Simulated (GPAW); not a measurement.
**N K-edge XANES of HfBrN (Pmmn)**

Aim: the near-edge shape at the N K edge of HfBrN (Pmmn), and what the core hole does to it.

Main program and level: GPAW 26.7.0; X-ray absorption from dipole matrix elements to empty bands, plane-wave PAW LDA, without spin-orbit coupling.

Most raw output is cut from this account.

## Step 1: Starting point

It takes space group Pmmn (No. 59, orthorhombic). The conventional cell has a = 3.561 Å, b = 4.117 Å, c = 8.644 Å, α = 90.00°, β = 90.00°, γ = 90.00°. Hf has 4 N at 2.12 to 2.16 Å and 2 Br at 2.73 Å nearest. Nearest to Br lie 2 Hf at 2.73 Å. Nearest to N lie 4 Hf at 2.12 to 2.16 Å. Farther neighbours and most contacts between anions are not listed.

Coordinates:

```cif
data_structure
_symmetry_space_group_name_H-M 'Pmmn:1'
_symmetry_Int_Tables_number 59
_cell_length_a 3.5609
_cell_length_b 4.1165
_cell_length_c 8.6440
_cell_angle_alpha 90.000
_cell_angle_beta 90.000
_cell_angle_gamma 90.000
_cell_volume 126.71
loop_
_atom_site_label
_atom_site_type_symbol
_atom_site_symmetry_multiplicity
_atom_site_Wyckoff_symbol
_atom_site_fract_x
_atom_site_fract_y
_atom_site_fract_z
_atom_site_occupancy
Hf1 Hf 2 b 0.50000 0.00000 0.90000 1
Br1 Br 2 a 0.00000 0.00000 0.66070 1
N1 N 2 a 0.00000 0.00000 0.04100 1
```

## Step 2: The field without a hole

A plain self-consistent run shows whether there is a gap, which decides the set-up of the core-hole run.

Contents of scf.py:

```python
import numpy as np
from ase import Atoms
from ase.parallel import parprint, paropen
from gpaw import GPAW, PW, FermiDirac, Mixer, MixerDif, setup_paths
from gpaw.test import gen
setup_paths.insert(0, '.')
gen('N', name='nch1s', xcname='LDA', corehole=(1, 0, 0), write_xml=True)
from gpaw.mpi import world
world.barrier()

atoms = Atoms('Hf2Br2N2',
    cell=[[3.5609, 0, 0],
     [0, 4.1165, 0],
     [0, 0, 8.644]],
    scaled_positions=[[0.5, 0, 0.9],
     [0, 0.5, 0.1],
     [0, 0, 0.6607],
     [0.5, 0.5, 0.3393],
     [0, 0, 0.041],
     [0.5, 0.5, 0.959]],
    pbc=True)
atoms.calc = calc = GPAW(legacy_gpaw=True, mode=PW(500, force_complex_dtype=True), xc='LDA', setups={4: 'nch1s'},
    kpts={'size': (7, 6, 3), 'gamma': True}, occupations=FermiDirac(0.05),
    charge=0, mixer=Mixer(0.1, 5, 50), maxiter=150,
    convergence={'density': 0.0001, 'eigenstates': 1e-6}, txt='scf.txt')
energy = atoms.get_potential_energy() + calc.get_reference_energy()
ef = calc.get_fermi_level()
out = dict(energy=energy, fermi=ef, forces=atoms.get_forces().tolist())
parprint(f'all-electron energy {energy:.4f} eV, Fermi level {ef:.4f} eV')
ev = np.array([[calc.get_eigenvalues(k, s) for k in range(len(calc.get_ibz_k_points()))] for s in range(calc.get_number_of_spins())])
out['homo'], out['lumo'], out['counts'] = ev[ev < ef].max(), ev[ev > ef].min(), sorted(set((ev < ef).sum((0, 2)).tolist()))
out['filled'] = (ev[:, 0] < ef).sum(1).tolist()
import json
with paropen('out.json', 'w') as f:
    json.dump(out, f)
```

Launch:

```sh
OMP_NUM_THREADS=1 mpirun -n 4 gpaw python scf.py
```

Wall time 12 s (4 MPI ranks of Intel Xeon 6975P-C (Granite Rapids), shared host); peak memory 0.23 GiB.

The mesh shows a gap of 1.92 eV, so the hole is first treated in a charged cell, without the excited electron.

## Step 3: Spectrum without a core hole, N atom 5

Without a hole the spectrum is the empty density of states of the right symmetry on the absorber, weighted by matrix elements. It needs only the small cell and serves as the baseline. The data set with a hole of occupation 0 only carries the core orbital.

The absorber has 2 Hf at 2.12 Å and 2 Hf at 2.16 Å (4-fold, site symmetry mm2).

Contents of xas.py:

```python
import numpy as np
from ase import Atoms
from ase.parallel import parprint, paropen
from gpaw import GPAW, PW, FermiDirac, Mixer, MixerDif, setup_paths
from gpaw.test import gen
setup_paths.insert(0, '.')
gen('N', name='nch1s', xcname='LDA', corehole=(1, 0, 0), write_xml=True)
from gpaw.mpi import world
world.barrier()

atoms = Atoms('Hf2Br2N2',
    cell=[[3.5609, 0, 0],
     [0, 4.1165, 0],
     [0, 0, 8.644]],
    scaled_positions=[[0.5, 0, 0.9],
     [0, 0.5, 0.1],
     [0, 0, 0.6607],
     [0.5, 0.5, 0.3393],
     [0, 0, 0.041],
     [0.5, 0.5, 0.959]],
    pbc=True)
atoms.calc = calc = GPAW(legacy_gpaw=True, mode=PW(500, force_complex_dtype=True), xc='LDA', setups={4: 'nch1s'},
    kpts={'size': (7, 6, 3), 'gamma': True}, occupations=FermiDirac(0.02),
    charge=0, mixer=Mixer(0.1, 5, 50), maxiter=150,
    convergence={'density': 0.0001, 'eigenstates': 1e-6}, txt='scf.txt')
energy = atoms.get_potential_energy() + calc.get_reference_energy()
ef = calc.get_fermi_level()
out = dict(energy=energy, fermi=ef, forces=atoms.get_forces().tolist())
parprint(f'all-electron energy {energy:.4f} eV, Fermi level {ef:.4f} eV')
ev = np.array([[calc.get_eigenvalues(k, s) for k in range(len(calc.get_ibz_k_points()))] for s in range(calc.get_number_of_spins())])
out['homo'], out['lumo'], out['counts'] = ev[ev < ef].max(), ev[ev > ef].min(), sorted(set((ev < ef).sum((0, 2)).tolist()))
out['filled'] = (ev[:, 0] < ef).sum(1).tolist()

from ase.units import Ha
from gpaw.xas import dipole_matrix_elements
nb = int(calc.get_number_of_electrons() / 2) + 88
top, nb = nb, nb + 8 + nb // 12
nscf = calc.fixed_density(kpts={'size': (6, 5, 3), 'gamma': True}, nbands=nb,
    convergence={'bands': top, 'eigenstates': 5e-3}, maxiter=60, txt='nscf.txt')
cell = atoms.cell.array
ops = [cell.T @ U.T @ np.linalg.inv(cell.T) for U in nscf.wfs.kd.symmetry.op_scc]
filled = [24]  # bands filled in the ground state, by spin
E = np.arange(-25, 34, 0.1)
fwhm = np.interp(E, [4, 25], [0.9, 3.5])
Y, X, zero, highest = 0, 0, 1e9, 1e9
for spin in range(nscf.get_number_of_spins()):
    wfs = nscf.wfs
    mine = wfs.bd.get_slice()  # this rank's bands
    A = dipole_matrix_elements(wfs.setups[4])
    eps = np.zeros((wfs.kd.nibzkpts, nb))
    d = np.zeros((3, A.shape[1], wfs.kd.nibzkpts, nb), complex)
    for kpt in wfs.kpt_u:
        if kpt.s == spin and 4 in kpt.P_ani:
            eps[kpt.k, mine] = kpt.eps_n * Ha
            d[:, :, kpt.k, mine] = (kpt.weight * wfs.nspins / 2) ** 0.5 * np.inner(A, kpt.P_ani[4])
    world.sum(eps)
    world.sum(d)
    T = np.einsum('amkn,bmkn->abkn', d, d.conj()).real
    T = sum(np.einsum('ai,ijkn,bj->abkn', R, T, R) for R in ops) / len(ops)
    empty = np.ones_like(eps, bool) & (np.arange(nb) >= filled[spin])
    zero, highest = min(zero, eps[empty].min()), min(highest, eps[:, top - 1].min())
    lines = [(eps, T, empty)] if spin == 0 else lines + [(eps, T, empty)]
for eps, T, empty in lines:
    f = np.einsum('aakn->akn', T).reshape(3, -1)
    x = eps.ravel() - zero
    w = np.interp(x, E, fwhm) / 2.35482
    g = np.exp(-0.5 * ((E[:, None] - x) / w) ** 2) / (w * (2 * np.pi) ** 0.5)
    Y = Y + (f * empty.ravel()) @ g.T
    X = X + (f * ~empty.ravel()) @ g.T
out.update(E=E.round(2).tolist(), xas=Y.tolist(), xes=X.tolist(), zero=zero, valid=highest - zero, nk=len(eps), nb=nb)
for i in range(0, len(E), 10):
    parprint(f'{E[i]:7.2f}', *(f'{v:10.3e}' for v in Y[:, i]))
import json
with paropen('out.json', 'w') as f:
    json.dump(out, f)
```

Launch:

```sh
OMP_NUM_THREADS=1 mpirun -n 4 gpaw python xas.py
```

The job ended after 26 s (4 MPI ranks; peak memory 0.34 GiB).

The N K spectrum, N atom 5, no core hole (energy from the lowest empty level; intensity scaled to a mean of 1 over the first 20 eV; polarised curves are means over the symmetry-equivalent atoms):

| E (eV) | isotropic | ε ∥ x | ε ∥ y | ε ∥ z |
| --- | --- | --- | --- | --- |
| -2.00 | 0.00 | 0.00 | 0.00 | 0.00 |
| -1.25 | 0.00 | 0.00 | 0.00 | 0.00 |
| -0.50 | 0.00 | 0.00 | 0.01 | 0.00 |
| 0.25 | 0.19 | 0.13 | 0.33 | 0.12 |
| 1.00 | 1.28 | 0.90 | 1.42 | 1.52 |
| 1.75 | 1.53 | 0.98 | 1.36 | 2.25 |
| 2.50 | 1.01 | 0.71 | 1.16 | 1.15 |
| 3.25 | 0.56 | 0.66 | 0.52 | 0.51 |
| 4.00 | 0.64 | 1.00 | 0.08 | 0.85 |
| 4.75 | 1.61 | 3.07 | 0.11 | 1.64 |
| 5.50 | 1.70 | 2.77 | 0.20 | 2.12 |
| 6.25 | 1.15 | 1.17 | 0.35 | 1.92 |
| 7.00 | 1.05 | 0.81 | 0.85 | 1.51 |
| 7.75 | 1.41 | 0.92 | 1.83 | 1.48 |
| 8.50 | 1.44 | 0.82 | 2.30 | 1.21 |
| 9.25 | 1.25 | 0.62 | 2.19 | 0.95 |
| 10.00 | 1.11 | 0.62 | 1.91 | 0.79 |
| 10.75 | 0.94 | 0.80 | 1.43 | 0.59 |
| 11.50 | 0.92 | 1.15 | 1.13 | 0.48 |
| 12.25 | 1.01 | 1.44 | 1.10 | 0.48 |
| 13.00 | 1.04 | 1.44 | 1.12 | 0.55 |
| 13.75 | 1.00 | 1.23 | 1.12 | 0.64 |
| 14.50 | 0.92 | 0.98 | 1.10 | 0.68 |
| 15.25 | 0.79 | 0.74 | 0.99 | 0.66 |
| 16.00 | 0.70 | 0.59 | 0.87 | 0.65 |
| 16.75 | 0.70 | 0.58 | 0.81 | 0.71 |
| 17.50 | 0.72 | 0.62 | 0.74 | 0.78 |
| 18.25 | 0.71 | 0.66 | 0.66 | 0.80 |
| 19.00 | 0.67 | 0.67 | 0.58 | 0.76 |
| 19.75 | 0.64 | 0.66 | 0.55 | 0.72 |
| 20.50 | 0.62 | 0.64 | 0.54 | 0.69 |
| 21.25 | 0.61 | 0.62 | 0.52 | 0.68 |
| 22.00 | 0.58 | 0.60 | 0.48 | 0.67 |
| 22.75 | 0.55 | 0.56 | 0.43 | 0.65 |
| 23.50 | 0.50 | 0.52 | 0.38 | 0.61 |
| 24.25 | 0.48 | 0.50 | 0.36 | 0.59 |
| 25.00 | 0.49 | 0.51 | 0.35 | 0.61 |
| 25.75 | 0.52 | 0.55 | 0.35 | 0.65 |
| 26.50 | 0.54 | 0.57 | 0.37 | 0.69 |
| 27.25 | 0.56 | 0.57 | 0.39 | 0.71 |
| 28.00 | 0.55 | 0.55 | 0.41 | 0.70 |
| 28.75 | 0.54 | 0.52 | 0.44 | 0.67 |
| 29.50 | 0.53 | 0.50 | 0.47 | 0.63 |
| 30.25 | 0.53 | 0.48 | 0.51 | 0.60 |
| 31.00 | 0.54 | 0.48 | 0.55 | 0.59 |
| 31.75 | 0.55 | 0.49 | 0.59 | 0.58 |

Main maxima below 24 eV (height): 1.5 eV (1.64), 5.1 eV (1.85), 8.2 eV (1.49) and 12.8 eV (1.04). A K edge sees empty p states; the first features are N p mixed into the empty d states of the Hf neighbours, and the broad ones above probably into the cations' higher empty bands.

The same matrix elements for filled bands give the N K emission of N atom 5 (ground-state approximation; energy from the lowest empty level, largest value 1):

| E (eV) | emission |
| --- | --- |
| -24.00 | 0.00 |
| -23.25 | 0.00 |
| -22.50 | 0.00 |
| -21.75 | 0.00 |
| -21.00 | 0.00 |
| -20.25 | 0.00 |
| -19.50 | 0.00 |
| -18.75 | 0.00 |
| -18.00 | 0.00 |
| -17.25 | 0.00 |
| -16.50 | 0.00 |
| -15.75 | 0.00 |
| -15.00 | 0.00 |
| -14.25 | 0.00 |
| -13.50 | 0.00 |
| -12.75 | 0.00 |
| -12.00 | 0.00 |
| -11.25 | 0.00 |
| -10.50 | 0.00 |
| -9.75 | 0.00 |
| -9.00 | 0.00 |
| -8.25 | 0.00 |
| -7.50 | 0.11 |
| -6.75 | 0.37 |
| -6.00 | 0.63 |
| -5.25 | 0.94 |
| -4.50 | 0.55 |
| -3.75 | 0.69 |
| -3.00 | 0.77 |
| -2.25 | 0.27 |
| -1.50 | 0.02 |
| -0.75 | 0.00 |
| 0.00 | 0.00 |
| 0.75 | 0.00 |
| 1.50 | 0.00 |
| 2.25 | 0.00 |
| 3.00 | 0.00 |

Emission maxima: -5.4 eV (1.00) and -3.2 eV (0.81).

## Step 4: Supercell without a hole, the energy reference

The photon energy needs a difference of total energies, so the cell and mesh of the coming hole run are first run without a hole.

Edit scf.py of step 2 so:

```diff
@@ -10,15 +10,21 @@
 
-atoms = Atoms('Hf2Br2N2',
-    cell=[[3.5609, 0, 0],
-     [0, 4.1165, 0],
-     [0, 0, 8.644]],
-    scaled_positions=[[0.5, 0, 0.9],
-     [0, 0.5, 0.1],
-     [0, 0, 0.6607],
-     [0.5, 0.5, 0.3393],
-     [0, 0, 0.041],
-     [0.5, 0.5, 0.959]],
+atoms = Atoms('Hf4Br4N4',
+    cell=[[-3.5609, 4.1165, 0],
+     [-3.5609, -4.1165, 0],
+     [3.5609, 0, 8.644]],
+    scaled_positions=[[0.2, 0.2, 0.9],
+     [0.7, 0.7, 0.9],
+     [0.3, 0.8, 0.1],
+     [0.8, 0.3, 0.1],
+     [0.33035, 0.33035, 0.6607],
+     [0.83035, 0.83035, 0.6607],
+     [0.16965, 0.66965, 0.3393],
+     [0.66965, 0.16965, 0.3393],
+     [0.0205, 0.0205, 0.041],
+     [0.5205, 0.5205, 0.041],
+     [0.4795, 0.9795, 0.959],
+     [0.9795, 0.4795, 0.959]],
     pbc=True)
-atoms.calc = calc = GPAW(legacy_gpaw=True, mode=PW(500, force_complex_dtype=True), xc='LDA', setups={4: 'nch1s'},
-    kpts={'size': (7, 6, 3), 'gamma': True}, occupations=FermiDirac(0.05),
+atoms.calc = calc = GPAW(legacy_gpaw=True, mode=PW(500, force_complex_dtype=True), xc='LDA', setups={8: 'nch1s'},
+    kpts={'size': (3, 3, 3), 'gamma': True}, occupations=FermiDirac(0.02),
     charge=0, mixer=Mixer(0.1, 5, 50), maxiter=150,
```

Launch:

```sh
OMP_NUM_THREADS=1 mpirun -n 4 gpaw python scf.py
```

Elapsed: 30 s, on 4 MPI ranks; peak memory 0.41 GiB; 2 min of CPU time.

Reference energy: -1927795.781 eV with the cores included.

## Step 5: Spectrum with FCH, N atom 5

The holes are 5.4 Å apart. In GPAW the data set carries the hole's charge, so charge=0 means a charged cell and charge=-1 a neutral one. The excited electron is left out and a uniform background balances the charge. After the field has converged, empty bands are computed with the density fixed and the dipole matrix elements are summed.

Edit xas.py of step 3 so:

```diff
@@ -6,3 +6,3 @@
 setup_paths.insert(0, '.')
-gen('N', name='nch1s', xcname='LDA', corehole=(1, 0, 0), write_xml=True)
+gen('N', name='fch1s', xcname='LDA', corehole=(1, 0, 1), write_xml=True)
 from gpaw.mpi import world
@@ -10,15 +10,21 @@
 
-atoms = Atoms('Hf2Br2N2',
-    cell=[[3.5609, 0, 0],
-     [0, 4.1165, 0],
-     [0, 0, 8.644]],
-    scaled_positions=[[0.5, 0, 0.9],
-     [0, 0.5, 0.1],
-     [0, 0, 0.6607],
-     [0.5, 0.5, 0.3393],
-     [0, 0, 0.041],
-     [0.5, 0.5, 0.959]],
+atoms = Atoms('Hf4Br4N4',
+    cell=[[-3.5609, 4.1165, 0],
+     [-3.5609, -4.1165, 0],
+     [3.5609, 0, 8.644]],
+    scaled_positions=[[0.2, 0.2, 0.9],
+     [0.7, 0.7, 0.9],
+     [0.3, 0.8, 0.1],
+     [0.8, 0.3, 0.1],
+     [0.33035, 0.33035, 0.6607],
+     [0.83035, 0.83035, 0.6607],
+     [0.16965, 0.66965, 0.3393],
+     [0.66965, 0.16965, 0.3393],
+     [0.0205, 0.0205, 0.041],
+     [0.5205, 0.5205, 0.041],
+     [0.4795, 0.9795, 0.959],
+     [0.9795, 0.4795, 0.959]],
     pbc=True)
-atoms.calc = calc = GPAW(legacy_gpaw=True, mode=PW(500, force_complex_dtype=True), xc='LDA', setups={4: 'nch1s'},
-    kpts={'size': (7, 6, 3), 'gamma': True}, occupations=FermiDirac(0.02),
+atoms.calc = calc = GPAW(legacy_gpaw=True, mode=PW(500, force_complex_dtype=True), xc='LDA', setups={8: 'fch1s'},
+    kpts={'size': (3, 3, 3), 'gamma': True}, occupations=FermiDirac(0.02),
     charge=0, mixer=Mixer(0.1, 5, 50), maxiter=150,
@@ -35,5 +41,5 @@
 from gpaw.xas import dipole_matrix_elements
-nb = int(calc.get_number_of_electrons() / 2) + 88
+nb = int(calc.get_number_of_electrons() / 2) + 173
 top, nb = nb, nb + 8 + nb // 12
-nscf = calc.fixed_density(kpts={'size': (6, 5, 3), 'gamma': True}, nbands=nb,
+nscf = calc.fixed_density(kpts={'size': (4, 4, 4), 'gamma': True}, nbands=nb,
     convergence={'bands': top, 'eigenstates': 5e-3}, maxiter=60, txt='nscf.txt')
@@ -41,4 +47,4 @@
 ops = [cell.T @ U.T @ np.linalg.inv(cell.T) for U in nscf.wfs.kd.symmetry.op_scc]
-filled = [24]  # bands filled in the ground state, by spin
-E = np.arange(-25, 34, 0.1)
+filled = [48]  # bands filled in the ground state, by spin
+E = np.arange(-6, 34, 0.1)
 fwhm = np.interp(E, [4, 25], [0.9, 3.5])
@@ -48,3 +54,3 @@
     mine = wfs.bd.get_slice()  # this rank's bands
-    A = dipole_matrix_elements(wfs.setups[4])
+    A = dipole_matrix_elements(wfs.setups[8])
     eps = np.zeros((wfs.kd.nibzkpts, nb))
@@ -52,5 +58,5 @@
     for kpt in wfs.kpt_u:
-        if kpt.s == spin and 4 in kpt.P_ani:
+        if kpt.s == spin and 8 in kpt.P_ani:
             eps[kpt.k, mine] = kpt.eps_n * Ha
-            d[:, :, kpt.k, mine] = (kpt.weight * wfs.nspins / 2) ** 0.5 * np.inner(A, kpt.P_ani[4])
+            d[:, :, kpt.k, mine] = (kpt.weight * wfs.nspins / 2) ** 0.5 * np.inner(A, kpt.P_ani[8])
     world.sum(eps)
```

Launch:

```sh
OMP_NUM_THREADS=1 mpirun -n 4 gpaw python xas.py
```

Elapsed: 2.4 min, on 4 MPI ranks; peak memory 0.7 GiB; 9.5 min of CPU time.

The N K spectrum, N atom 5, full core hole (charged cell) (energy from the lowest empty level; intensity scaled to a mean of 1 over the first 20 eV; polarised curves are means over the symmetry-equivalent atoms):

| E (eV) | isotropic | ε ∥ x | ε ∥ y | ε ∥ z |
| --- | --- | --- | --- | --- |
| -2.0 | 0.00 | 0.00 | 0.00 | 0.00 |
| -1.5 | 0.00 | 0.00 | 0.00 | 0.00 |
| -1.0 | 0.00 | 0.00 | 0.00 | 0.00 |
| -0.5 | 0.01 | 0.01 | 0.01 | 0.00 |
| 0.0 | 0.13 | 0.09 | 0.23 | 0.07 |
| 0.5 | 0.91 | 0.53 | 1.30 | 0.89 |
| 1.0 | 2.07 | 1.34 | 2.10 | 2.77 |
| 1.5 | 1.69 | 1.38 | 1.23 | 2.46 |
| 2.0 | 1.04 | 0.92 | 0.77 | 1.42 |
| 2.5 | 0.96 | 1.02 | 0.90 | 0.98 |
| 3.0 | 0.80 | 1.09 | 0.69 | 0.62 |
| 3.5 | 0.63 | 0.92 | 0.25 | 0.71 |
| 4.0 | 1.32 | 2.47 | 0.07 | 1.41 |
| 4.5 | 2.02 | 4.32 | 0.09 | 1.66 |
| 5.0 | 1.69 | 3.11 | 0.22 | 1.75 |
| 5.5 | 1.33 | 1.34 | 0.47 | 2.17 |
| 6.0 | 1.27 | 0.72 | 0.90 | 2.18 |
| 6.5 | 1.14 | 0.51 | 1.50 | 1.41 |
| 7.0 | 1.28 | 0.50 | 2.43 | 0.91 |
| 7.5 | 1.60 | 0.67 | 3.28 | 0.85 |
| 8.0 | 1.58 | 0.76 | 3.14 | 0.83 |
| 8.5 | 1.28 | 0.71 | 2.38 | 0.75 |
| 9.0 | 1.07 | 0.64 | 1.84 | 0.71 |
| 9.5 | 0.96 | 0.64 | 1.54 | 0.72 |
| 10.0 | 0.88 | 0.71 | 1.26 | 0.68 |
| 10.5 | 0.81 | 0.85 | 1.00 | 0.58 |
| 11.0 | 0.79 | 1.04 | 0.86 | 0.47 |
| 11.5 | 0.83 | 1.25 | 0.83 | 0.40 |
| 12.0 | 0.89 | 1.38 | 0.88 | 0.40 |
| 12.5 | 0.92 | 1.38 | 0.93 | 0.44 |
| 13.0 | 0.89 | 1.26 | 0.93 | 0.49 |
| 13.5 | 0.84 | 1.08 | 0.90 | 0.56 |
| 14.0 | 0.79 | 0.89 | 0.86 | 0.63 |
| 14.5 | 0.75 | 0.72 | 0.83 | 0.69 |
| 15.0 | 0.69 | 0.57 | 0.78 | 0.71 |
| 15.5 | 0.63 | 0.47 | 0.72 | 0.70 |
| 16.0 | 0.60 | 0.44 | 0.66 | 0.70 |
| 16.5 | 0.61 | 0.46 | 0.62 | 0.73 |
| 17.0 | 0.63 | 0.53 | 0.59 | 0.79 |
| 17.5 | 0.67 | 0.59 | 0.57 | 0.84 |
| 18.0 | 0.68 | 0.64 | 0.55 | 0.85 |
| 18.5 | 0.67 | 0.66 | 0.53 | 0.83 |
| 19.0 | 0.65 | 0.65 | 0.51 | 0.79 |
| 19.5 | 0.63 | 0.63 | 0.50 | 0.75 |
| 20.0 | 0.60 | 0.61 | 0.48 | 0.71 |
| 20.5 | 0.58 | 0.60 | 0.47 | 0.69 |
| 21.0 | 0.57 | 0.58 | 0.45 | 0.68 |
| 21.5 | 0.56 | 0.58 | 0.43 | 0.67 |
| 22.0 | 0.55 | 0.57 | 0.41 | 0.67 |
| 22.5 | 0.54 | 0.55 | 0.40 | 0.67 |
| 23.0 | 0.53 | 0.53 | 0.39 | 0.66 |
| 23.5 | 0.51 | 0.52 | 0.38 | 0.64 |
| 24.0 | 0.50 | 0.51 | 0.37 | 0.63 |
| 24.5 | 0.50 | 0.51 | 0.37 | 0.62 |
| 25.0 | 0.51 | 0.53 | 0.36 | 0.64 |
| 25.5 | 0.53 | 0.56 | 0.37 | 0.66 |
| 26.0 | 0.55 | 0.59 | 0.38 | 0.69 |
| 26.5 | 0.58 | 0.61 | 0.40 | 0.72 |
| 27.0 | 0.60 | 0.63 | 0.43 | 0.74 |
| 27.5 | 0.61 | 0.62 | 0.46 | 0.74 |
| 28.0 | 0.61 | 0.61 | 0.49 | 0.73 |
| 28.5 | 0.60 | 0.58 | 0.52 | 0.70 |
| 29.0 | 0.59 | 0.56 | 0.55 | 0.67 |
| 29.5 | 0.59 | 0.54 | 0.59 | 0.64 |
| 30.0 | 0.59 | 0.52 | 0.62 | 0.62 |
| 30.5 | 0.59 | 0.52 | 0.65 | 0.60 |
| 31.0 | 0.60 | 0.52 | 0.68 | 0.59 |
| 31.5 | 0.61 | 0.53 | 0.70 | 0.59 |
| 32.0 | 0.62 | 0.54 | 0.72 | 0.59 |

Main maxima below 24 eV (height): 1.1 eV (2.13), 4.6 eV (2.03), 7.7 eV (1.65), 12.5 eV (0.92) and 18.1 eV (0.68). 

The hole costs E(hole) − E(ground) = 395.46 eV, and the lowest empty level of the hole cell on the spectrum's mesh lies at 5.67 eV, which puts the zero at 401.13 eV. One term is added: -7.76 eV, since the hole is spin-paired here and a spin-polarised one costs that much less in the free atom (computed apart). The photon energy is then 393.37 eV. The functional and the charged cell's background leave an error in such absolute values: in the free atom LDA prices this hole 3.5 eV below PBE (computed apart), and PBE is itself good to a few eV.

[end of part 1 of 2]

[Logs are printed without paths, hosts, clocks, repeated set-up lines and the standing remarks that a program may print on its own settings, such as how far it seeks lower states.]

[Hosts, paths, dates, database ids (printed as entryN), source tags and the programs' standing remarks are cut or masked in the printed files.]

[Lists of maxima count a maximum above −3 eV only where it reaches 4 % of the highest in the window and stands out from its surroundings by 2 % of it (1.5 % where it reaches 55 %); shoulders and weaker maxima are passed over, and of the rest the first, up to two pre-edge ones and the few strongest are named.]
